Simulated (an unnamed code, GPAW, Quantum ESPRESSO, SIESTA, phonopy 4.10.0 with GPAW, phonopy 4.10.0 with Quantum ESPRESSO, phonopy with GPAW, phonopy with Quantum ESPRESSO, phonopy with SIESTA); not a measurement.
# TiH (Fm-3m): bases and programs for finite displacements

How far do programs and bases agree on the phonons of TiH (Fm-3m)?

Calculated with Quantum ESPRESSO 7.5; DFT LDA, plane waves, GBRV ultrasoft pseudopotentials (first level).

Report form: the programs' logs are mostly left out.

## Step 1: Set-up

It takes space group Fm-3m (No. 225, cubic). The conventional cell has a = 4.179 Å, b = 4.179 Å, c = 4.179 Å, α = 90.00°, β = 90.00°, γ = 90.00°. Nearest to Ti lie 6 H at 2.09 Å. Nearest to H lie 6 Ti at 2.09 Å. Farther neighbours are not listed.

Coordinates:

```cif
data_structure
_symmetry_space_group_name_H-M 'Fm-3m'
_symmetry_Int_Tables_number 225
_cell_length_a 4.1794
_cell_length_b 4.1794
_cell_length_c 4.1794
_cell_angle_alpha 90.000
_cell_angle_beta 90.000
_cell_angle_gamma 90.000
_cell_volume 73.00
loop_
_atom_site_label
_atom_site_type_symbol
_atom_site_symmetry_multiplicity
_atom_site_Wyckoff_symbol
_atom_site_fract_x
_atom_site_fract_y
_atom_site_fract_z
_atom_site_occupancy
Ti1 Ti 4 a 0.00000 0.00000 0.00000 1
H1 H 4 b 0.00000 0.50000 0.00000 1
```

## Step 2: A probe with smearing

A cheap run with smearing and empty bands tells whether the crystal has a gap, which sets the smearing width and the k meshes later on.

This step: DFT LDA, scalar-relativistic, plane waves, PAW; PAW set soft_1 (unnamed code).

File input.yaml:

```yaml
crystal:
  lattice:
    - [-2.08969722, 0.0, 2.08969722]
    - [0.0, 2.08969722, 2.08969722]
    - [-2.08969722, 2.08969722, 0.0]
  atoms:
    - { symbol: Ti, position: [0.0, 0.0, 0.0] }
    - { symbol: H, position: [0.5, 0.5, 0.5] }
kpoints:
  mp_grid: { grid: [8, 8, 8] }
hamiltonian:
  xc: lda
  pseudopotentials: { kind: paw, paw: { folder: soft_1 }, xc_functional: pbe }
scf:
  occupations: { method: gaussian, width: 0.1 }
output:
  forces: true
  stress: true
  eigenvalues: true
```

Run with:

```
> dft run input.yaml --threads 4 --pin off --max-ram 9216MiB --backend cpu --events-out ev --progress --plain --runs-dir out
```

Elapsed: 0.24 s, on 4 threads of Intel Xeon Platinum 8559C (Emerald Rapids), shared host; peak memory 0.29 GiB; 0.55 s of CPU time.

Numbers from this step:

* pressure: -7.501 GPa
* volume per atom: 9.125 Å³
* gap on the k-mesh: 0 eV

No gap opens on this mesh, so smearing is kept; the start stands at -7.5 GPa.

## Step 3: The level's own cell, Quantum ESPRESSO LDA

A level has its own equilibrium cell, which is sought here; levels that aren't relaxed below take the first one's cell. Plane waves with GBRV ultrasoft potentials: the basis doesn't move with the atoms and converges with the cutoff.

This step: DFT LDA, plane waves, GBRV ultrasoft pseudopotentials (Quantum ESPRESSO 7.5).

File relax.py:

```python
import os
import numpy as np
from ase.io import read, write
from ase.calculators.espresso import Espresso, EspressoProfile
from ase.constraints import FixSymmetry
from ase.optimize import BFGS
from ase.filters import FrechetCellFilter

def calculator(label):
    return Espresso(profile=EspressoProfile(command='mpirun -n 4 pw.x -nk 4', pseudo_dir=os.path.abspath('pseudo')), directory=label,
                    pseudopotentials={'Ti': 'Ti.upf', 'H': 'H.upf'}, kpts=(18, 18, 18),
                    input_data=dict(ecutwfc=54.0, ecutrho=324.0, occupations='smearing', smearing='fd', degauss=0.00735, conv_thr=1e-10,
                                    mixing_beta=0.7, electron_maxstep=200, tprnfor=True, tstress=True))

atoms = read('POSCAR')
atoms.set_constraint(FixSymmetry(atoms, symprec=1e-3))
atoms.calc = calculator('relax')
opt = BFGS(FrechetCellFilter(atoms), trajectory='relax.traj')
if not opt.run(fmax=0.002, steps=80):
    raise RuntimeError('relaxation not converged')
print('cell', atoms.cell.cellpar().round(4), 'volume per atom', round(atoms.get_volume() / len(atoms), 4))
```

File POSCAR:

```
Ti H 
 1.0000000000000000
    -2.0896972200000001    0.0000000000000000    2.0896972200000001
     0.0000000000000000    2.0896972200000001    2.0896972200000001
    -2.0896972200000001    2.0896972200000001    0.0000000000000000
 Ti  H  
   1   1
Direct
 -0.0000000000000000  0.0000000000000000 -0.0000000000000000
  0.5000000000000000  0.5000000000000000  0.5000000000000000
```

Run with:

```
> python relax.py
```

The steps of the relaxation:

| step | energy less that of the first step (eV) | volume (Å³) |
| --- | --- | --- |
| 1 | 0.0000 | 18.25 |
| 2 | -0.0075 | 18.08 |
| 3 | -0.0235 | 17.26 |
| 4 | -0.0235 | 17.30 |

| conventional cell, symmetrised | before | after | change |
| --- | --- | --- | --- |
| a (Å) | 4.179 | 4.106 | -1.8 % |
| b (Å) | 4.179 | 4.106 | -1.8 % |
| c (Å) | 4.179 | 4.106 | -1.8 % |
| volume (Å³/atom) | 9.13 | 8.65 | -5.2 % |

Final coordinates:

```
Ti H
1.0
    -2.05288    0.00000    2.05288
     0.00000    2.05288    2.05288
    -2.05288    2.05288    0.00000
Ti H
1 1
Direct
  0.00000 0.00000 0.00000
  0.50000 0.50000 0.50000
```

Worked out from the results:

* volume per atom: 8.652 Å³

The cutoff is raised for this step, since the stress converges more slowly than the forces and a low one would shrink the cell.

## Step 4: Forces on displaced supercells, Quantum ESPRESSO LDA (own cell)

Moving one atom of a 2×2×2 supercell by 0.03 Å and reading all forces gives a row of force constants; symmetry keeps the number of cells small.

File forces.py:

```python
import os
import numpy as np
from ase.io import read, write
from ase.calculators.espresso import Espresso, EspressoProfile
from glob import glob

def calculator(label):
    return Espresso(profile=EspressoProfile(command='mpirun -n 4 pw.x -nk 4', pseudo_dir=os.path.abspath('pseudo')), directory=label,
                    pseudopotentials={'Ti': 'Ti.upf', 'H': 'H.upf'}, kpts=(8, 8, 8),
                    input_data=dict(ecutwfc=40.0, ecutrho=240.0, occupations='smearing', smearing='fd', degauss=0.00735, conv_thr=1e-10,
                                    mixing_beta=0.7, electron_maxstep=200, tprnfor=True, tstress=False))

forces = []
for name in sorted(glob('POSCAR-*')):
    atoms = read(name, format='vasp')
    atoms.calc = calculator(name.replace('POSCAR', 'disp'))
    forces.append(atoms.get_forces())
    print(name, 'energy', round(atoms.get_potential_energy(), 6), 'eV  largest force', round(float(abs(forces[-1]).max()), 5), 'eV/A', flush=True)
np.save('forces.npy', np.array(forces))
```

File POSCAR:

```
Ti H 
 1.0000000000000000
    -2.0528824999999999    0.0000000000000000    2.0528824999999999
     0.0000000000000000    2.0528824999999995    2.0528824999999995
    -2.0528824999999999    2.0528824999999999    0.0000000000000000
 Ti  H  
   1   1
Direct
 -0.0000000000000000  0.0000000000000000 -0.0000000000000000
  0.5000000000000000  0.5000000000000001  0.5000000000000000
```

File displace.py:

```python
import phonopy
from phonopy.interface.calculator import read_crystal_structure, write_supercells_with_displacements

cell, info = read_crystal_structure('POSCAR', interface_mode='vasp')
ph = phonopy.Phonopy(cell, supercell_matrix=[2, 2, 2], primitive_matrix='P')
ph.generate_displacements(distance=0.03)
write_supercells_with_displacements('vasp', ph.supercell, ph.supercells_with_displacements)
ph.save('phonopy_disp.yaml')
print(len(ph.supercells_with_displacements), 'displaced supercells of', len(ph.supercell), 'atoms')
```

Run with:

```
> python displace.py
> python forces.py
```

The largest force components lie between 0.071 and 0.17 eV/Å. The forces are taken at 40 Ry, well under the cutoff of the relaxation, so they carry a larger basis error.

## Step 5: Force constants by phonopy, Quantum ESPRESSO LDA (own cell)

Forces over shifts give the constants, symmetry fills in the rest, and the drift of the forces is removed so that the acoustic modes vanish at Γ. Only wavevectors that fit the supercell are exact.

File phonons.py:

```python
import numpy as np
import phonopy

ph = phonopy.load('phonopy_disp.yaml', produce_fc=False, is_nac=False)
f = np.load('forces.npy')
ph.forces = f - f.mean(axis=1, keepdims=True)
ph.produce_force_constants()
ph.symmetrize_force_constants()
ph.run_mesh([2, 2, 2], is_gamma_center=True)
for q, w, x in zip(ph.mesh.qpoints, ph.mesh.weights, ph.mesh.frequencies):
    print('q', np.round(q, 4), 'weight', w, 'THz', np.round(x, 3))
ph.run_mesh([15, 15, 15], is_gamma_center=True)
ph.run_thermal_properties(temperatures=[100, 300], cutoff_frequency=0.05)
for t, F, S, C in zip(*ph.thermal_properties.thermal_properties):
    print(f'T {t:.0f} K  F {F:.3f} kJ/mol  S {S:.3f} J/K/mol  Cv {C:.3f} J/K/mol')
```

Run with:

```
> python phonons.py
```

Numbers from this step:

| Item | Value |
| --- | --- |
| share of modes beyond 3i cm⁻¹ on the dense interpolated mesh | 0 |
| lowest frequency on the path | 0 cm⁻¹ |
| highest optical zone-centre mode (no LO-TO term) | 956.7 cm⁻¹ |
| lowest optical zone-centre mode | 956.7 cm⁻¹ |
| lowest mode on the q mesh (acoustic ones at the zone centre apart) | 157.3 cm⁻¹ |

No LO-TO term; unit eigenvectors of the mass-weighted matrix. Modes at Γ, with each element's share of the kinetic energy:

| mode | frequency (cm⁻¹) | symmetry | Ti % | H % |
| --- | --- | --- | --- | --- |
| 1 | 0.0 | T1u | 98 | 2 |
| 2 | 0.0 | T1u | 98 | 2 |
| 3 | 0.0 | T1u | 98 | 2 |
| 4 | 956.7 | T1u | 2 | 98 |
| 5 | 956.7 | T1u | 2 | 98 |
| 6 | 956.7 | T1u | 2 | 98 |

Displacements in mode 5 (956.7 cm⁻¹), the largest set to 1:
```
Ti1  0.00  0.00 -0.02
H2   0.00  0.02  1.00
```

Frequencies (cm⁻¹) at each irreducible wavevector; negative means imaginary. Frequencies by wavevector:

| q (fractions) | star | mode 1 | mode 2 | mode 3 | mode 4 | mode 5 | mode 6 |
| --- | --- | --- | --- | --- | --- | --- | --- |
| 0 0 0 | 1 | 0 | 0 | 0 | 956.7 | 956.7 | 956.7 |
| -0.5 0 0 | 4 | 157.3 | 157.3 | 319.8 | 900.5 | 969.4 | 969.4 |
| -0.5 -0.5 0 | 3 | 212.4 | 212.4 | 226.9 | 953.3 | 953.3 | 963.8 |

Phonopy, no LO-TO term. Phonon branches along the path, in cm⁻¹:

| point | branch 1 | branch 2 | branch 3 | branch 4 | branch 5 | branch 6 |
| --- | --- | --- | --- | --- | --- | --- |
| Γ | 0 | 0 | 0 | 957 | 957 | 957 |
| halfway | 163 | 163 | 197 | 952 | 952 | 953 |
| X | 212 | 212 | 227 | 953 | 953 | 964 |
| halfway | 207 | 224 | 227 | 950 | 956 | 962 |
| U | 192 | 227 | 250 | 940 | 959 | 963 |
| jump to K | 192 | 227 | 250 | 940 | 959 | 963 |
| halfway | 122 | 173 | 242 | 931 | 952 | 969 |
| Γ | 0 | 0 | 0 | 957 | 957 | 957 |
| halfway | 118 | 118 | 228 | 929 | 962 | 962 |
| L | 157 | 157 | 320 | 900 | 969 | 969 |
| halfway | 175 | 194 | 289 | 921 | 963 | 967 |
| W | 225 | 226 | 226 | 950 | 957 | 957 |
| halfway | 218 | 219 | 228 | 952 | 954 | 961 |
| X | 212 | 212 | 227 | 953 | 953 | 964 |

The phonon density of states has structure finer than the step of the table below, so its rows give means over 50 cm⁻¹, whole bins alone (the curve runs from -10 to 1011 cm⁻¹). Peaks (cm⁻¹: height): H 959.2: 0.0857; Ti 201.8: 0.0243.

Phonopy on the run's constants, 21x21x21 mesh, Gaussian sigma 7.3 cm-1. Table of phonon density of states by wavenumber; means over each step; values in 1/cm⁻¹/cell:

| wavenumber (cm⁻¹) | H | Ti |
| --- | --- | --- |
| 50 | 8.5e-6 | 5.7e-4 |
| 100 | 3.6e-5 | 0.00314 |
| 150 | 6.2e-5 | 0.0152 |
| 200 | 8.9e-5 | 0.0225 |
| 250 | 3.9e-5 | 0.0125 |
| 300 | 9.6e-6 | 0.00576 |
| 350 | 0 | 5.2e-5 |
| 400 | 0 | 0 |
| 450 | 0 | 0 |
| 500 | 0 | 0 |
| 550 | 0 | 0 |
| 600 | 0 | 0 |
| 650 | 0 | 0 |
| 700 | 0 | 0 |
| 750 | 0 | 0 |
| 800 | 0 | 0 |
| 850 | 0 | 0 |
| 900 | 0.00633 | 1.4e-5 |
| 950 | 0.0497 | 2.2e-4 |

The lowest mode on the 2×2×2 mesh, acoustic ones at Γ apart, lies at 157 cm⁻¹.

## Step 6: Relaxing the cell, GPAW LDA

A level has its own equilibrium cell, which is sought here; levels that aren't relaxed below take the first one's cell. Plane waves don't move with the atoms and converge with the cutoff; the PAW setups add fixed atomic parts.

This step: DFT LDA, scalar-relativistic, plane waves, GPAW PAW setups (GPAW 26.7.0).

File relax.py:

```python
import os
import numpy as np
from ase.io import read, write
from gpaw import GPAW, PW, FermiDirac
from ase.constraints import FixSymmetry
from ase.optimize import BFGS
from ase.filters import FrechetCellFilter

def calculator(label):
    return GPAW(mode=PW(850), xc='LDA', kpts={'size': (18, 18, 18), 'gamma': True}, occupations=FermiDirac(0.1),
                convergence={'forces': 1e-4, 'density': 1e-7}, maxiter=200, txt=label + '.txt')

atoms = read('POSCAR')
atoms.set_constraint(FixSymmetry(atoms, symprec=1e-3))
atoms.calc = calculator('relax')
opt = BFGS(FrechetCellFilter(atoms), trajectory='relax.traj')
if not opt.run(fmax=0.002, steps=80):
    raise RuntimeError('relaxation not converged')
print('cell', atoms.cell.cellpar().round(4), 'volume per atom', round(atoms.get_volume() / len(atoms), 4))
```

POSCAR is that of step 4.

Run with:

```
> mpirun -n 4 gpaw python relax.py
```

Little changed from the start: no atom moved by 0.005 Å and no cell edge by 0.1 %.

Numbers from this step:

```yaml
volume_per_atom: 8.672 Å³
```

Its volume is 0.2 % above that of the first level. The cutoff is raised for this step, since the stress converges more slowly than the forces and a low one would shrink the cell.

## Step 7: Displaced cells, GPAW LDA (own cell)

File forces.py:

```python
import os
import numpy as np
from ase.io import read, write
from gpaw import GPAW, PW, FermiDirac
from glob import glob
from ase.parallel import parprint, world

def calculator(label):
    return GPAW(mode=PW(650), xc='LDA', kpts={'size': (8, 8, 8), 'gamma': True}, occupations=FermiDirac(0.1),
                convergence={'forces': 1e-4, 'density': 1e-7}, maxiter=200, txt=label + '.txt')

forces = []
for name in sorted(glob('POSCAR-*')):
    atoms = read(name, format='vasp')
    atoms.calc = calculator(name.replace('POSCAR', 'disp'))
    forces.append(atoms.get_forces())
    parprint(name, 'energy', round(atoms.get_potential_energy(), 6), 'eV  largest force', round(float(abs(forces[-1]).max()), 5), 'eV/A', flush=True)
if world.rank == 0:
    np.save('forces.npy', np.array(forces))
```

File POSCAR:

```
Ti H 
 1.0000000000000000
    -2.0544886999999989    0.0000000000000000    2.0544886999999994
     0.0000000000000000    2.0544886999999994    2.0544886999999989
    -2.0544886999999989    2.0544886999999994    0.0000000000000000
 Ti  H  
   1   1
Direct
  0.0000000000000000  0.0000000000000000 -0.0000000000000000
  0.5000000000000001  0.5000000000000000  0.5000000000000000
```

displace.py is that of step 4.

Run with:

```
> python displace.py
> mpirun -n 4 gpaw python forces.py
```

Worked out from the results:

```yaml
net_force_left_over_by_displaced_cell: 0, 0 eV/Å
```

The largest force components lie between 0.071 and 0.17 eV/Å. The forces are taken at 650 eV, well under the cutoff of the relaxation, so they carry a larger basis error.

## Step 8: Force constants by phonopy, GPAW LDA (own cell)

phonons.py is that of step 5.

Run with:

```
> python phonons.py
```

Worked out from the results:

```yaml
highest_optical_zone_centre_mode_no_lo_to_term: 953.6 cm⁻¹
lowest_optical_zone_centre_mode: 953.6 cm⁻¹
lowest_mode_on_the_q_mesh_acoustic_ones_at_the_zone_centre_apart: 157.0 cm⁻¹
```

No LO-TO term; unit eigenvectors of the mass-weighted matrix. The modes at Γ (shares of kinetic energy by element, %):

| mode | frequency (cm⁻¹) | symmetry | Ti % | H % |
| --- | --- | --- | --- | --- |
| 1 | 0.0 | T1u | 98 | 2 |
| 2 | 0.0 | T1u | 98 | 2 |
| 3 | 0.0 | T1u | 98 | 2 |
| 4 | 953.6 | T1u | 2 | 98 |
| 5 | 953.6 | T1u | 2 | 98 |
| 6 | 953.6 | T1u | 2 | 98 |

Frequencies (cm⁻¹) at each irreducible wavevector; negative means imaginary. Frequencies by wavevector:

| q (fractions) | star | mode 1 | mode 2 | mode 3 | mode 4 | mode 5 | mode 6 |
| --- | --- | --- | --- | --- | --- | --- | --- |
| 0 0 0 | 1 | 0 | 0 | 0 | 953.6 | 953.6 | 953.6 |
| -0.5 0 0 | 4 | 157 | 157 | 319.1 | 899.1 | 967 | 967 |
| -0.5 -0.5 0 | 3 | 211.3 | 211.3 | 225.8 | 950.3 | 950.3 | 960.7 |

Phonopy, no LO-TO term. Phonon branches along the path, in cm⁻¹:

| point | branch 1 | branch 2 | branch 3 | branch 4 | branch 5 | branch 6 |
| --- | --- | --- | --- | --- | --- | --- |
| Γ | 0 | 0 | 0 | 954 | 954 | 954 |
| halfway | 163 | 163 | 196 | 950 | 950 | 950 |
| X | 211 | 211 | 226 | 950 | 950 | 961 |
| halfway | 206 | 223 | 226 | 947 | 953 | 960 |
| U | 191 | 226 | 249 | 938 | 956 | 960 |
| jump to K | 191 | 226 | 249 | 938 | 956 | 960 |
| halfway | 122 | 173 | 242 | 928 | 949 | 966 |
| Γ | 0 | 0 | 0 | 954 | 954 | 954 |
| halfway | 118 | 118 | 227 | 926 | 960 | 960 |
| L | 157 | 157 | 319 | 899 | 967 | 967 |
| halfway | 174 | 194 | 289 | 919 | 960 | 965 |
| W | 224 | 225 | 225 | 947 | 954 | 954 |
| halfway | 217 | 218 | 227 | 949 | 951 | 958 |
| X | 211 | 211 | 226 | 950 | 950 | 961 |

The phonon density of states has structure finer than the step of the table below, so its rows give means over 25 cm⁻¹, whole bins alone (the curve runs from -10 to 1008 cm⁻¹). Peaks (cm⁻¹: height): H 956.6: 0.0859; Ti 201.2: 0.0244.

Phonopy on the run's constants, 21x21x21 mesh, Gaussian sigma 7.3 cm-1. The phonon density of states by wavenumber; means over each step; values in 1/cm⁻¹/cell:

| wavenumber (cm⁻¹) | H | Ti |
| --- | --- | --- |
| 25 | 5.4e-7 | 1.3e-4 |
| 50 | 9.3e-6 | 5.4e-4 |
| 75 | 2.1e-5 | 0.00133 |
| 100 | 3.4e-5 | 0.00291 |
| 125 | 4.9e-5 | 0.00649 |
| 150 | 6.3e-5 | 0.0156 |
| 175 | 8.0e-5 | 0.0233 |
| 200 | 9.5e-5 | 0.0237 |
| 225 | 6.7e-5 | 0.0156 |
| 250 | 3.5e-5 | 0.0121 |
| 275 | 2.4e-5 | 0.0115 |
| 300 | 8.4e-6 | 0.00539 |
| 325 | 0 | 8.3e-4 |
| 350 | 0 | 1.8e-6 |
| 375 | 0 | 0 |
| 400 | 0 | 0 |
| 425 | 0 | 0 |
| 450 | 0 | 0 |
| 475 | 0 | 0 |
| 500 | 0 | 0 |
| 525 | 0 | 0 |
| 550 | 0 | 0 |
| 575 | 0 | 0 |
| 600 | 0 | 0 |
| 625 | 0 | 0 |
| 650 | 0 | 0 |
| 675 | 0 | 0 |
| 700 | 0 | 0 |
| 725 | 0 | 0 |
| 750 | 0 | 0 |
| 775 | 0 | 0 |
| 800 | 0 | 0 |
| 825 | 0 | 0 |
| 850 | 0 | 0 |
| 875 | 5.2e-5 | 0 |
| 900 | 0.00499 | 7.7e-6 |
| 925 | 0.0237 | 8.2e-5 |
| 950 | 0.0622 | 3.2e-4 |
| 975 | 0.0287 | 7.9e-5 |

The highest mode goes from 971.5 cm⁻¹ in the first level to 968.8 cm⁻¹, in a cell 0.2 % larger, which alone would push it that way.

## Step 9: The two compared: Quantum ESPRESSO LDA GBRV ultrasoft 40 (own cell) and GPAW LDA 650 (own cell)

Modes are matched by rank at each shared wavevector, so modes of unlike symmetry can be paired where their order differs.

Numbers from this step:

```yaml
root_mean_square_difference: 2.22 cm⁻¹
largest_difference: 3.09 cm⁻¹
root_mean_square_difference_on_the_path: 2 cm⁻¹
largest_difference_on_the_path: 3.1 cm⁻¹
```

The 12 of 15 modes that differ most. Frequencies side by side:

| q (reciprocal lattice) | mode | Quantum ESPRESSO LDA GBRV ultrasoft 40 (own cell) (cm⁻¹) | GPAW LDA 650 (own cell) (cm⁻¹) |
| --- | --- | --- | --- |
| 0 0 0 | 4 | 956.7 | 953.6 |
| 0 0 0 | 5 | 956.7 | 953.6 |
| 0 0 0 | 6 | 956.7 | 953.6 |
| -0.5 0 0 | 4 | 900.5 | 899.1 |
| -0.5 0 0 | 5 | 969.4 | 967 |
| -0.5 0 0 | 6 | 969.4 | 967 |
| -0.5 -0.5 0 | 1 | 212.4 | 211.3 |
| -0.5 -0.5 0 | 2 | 212.4 | 211.3 |
| -0.5 -0.5 0 | 3 | 226.9 | 225.8 |
| -0.5 -0.5 0 | 4 | 953.3 | 950.3 |
| -0.5 -0.5 0 | 5 | 953.3 | 950.3 |
| -0.5 -0.5 0 | 6 | 963.8 | 960.7 |

Lines: Quantum ESPRESSO LDA GBRV ultrasoft 40 (own cell). Phonon branches along the path, in cm⁻¹:

(Unchanged from step 5.)

The same for GPAW LDA 650 (own cell):

| point | branch 1 | branch 2 | branch 3 | branch 4 | branch 5 | branch 6 |
| --- | --- | --- | --- | --- | --- | --- |
| Γ | 0 | 0 | 0 | 954 | 954 | 954 |
| X | 211 | 211 | 226 | 950 | 950 | 961 |
| U | 191 | 226 | 249 | 938 | 956 | 960 |
| K | 191 | 226 | 249 | 938 | 956 | 960 |
| Γ | 0 | 0 | 0 | 954 | 954 | 954 |
| L | 157 | 157 | 319 | 899 | 967 | 967 |
| W | 224 | 225 | 225 | 947 | 954 | 954 |
| X | 211 | 211 | 226 | 950 | 950 | 961 |

Differences on the mesh leave out the acoustic modes at Γ and count each listed wavevector once.

The largest difference on the solved modes is 3.1 cm⁻¹, 0.32 % of the first level's highest frequency, between 957 and 954 cm⁻¹ as paired by rank.

(Part 1 of 2 ends here.)

[Host names and launcher messages were left out of these logs when they were recorded.]

[Logs are printed without paths, hosts, clocks, repeated set-up lines and the standing remarks that a program may print on its own settings, such as how far it seeks lower states.]

[Hosts, paths, dates, database ids (printed as entryN), source tags and the programs' standing remarks are cut or masked in the printed files.]
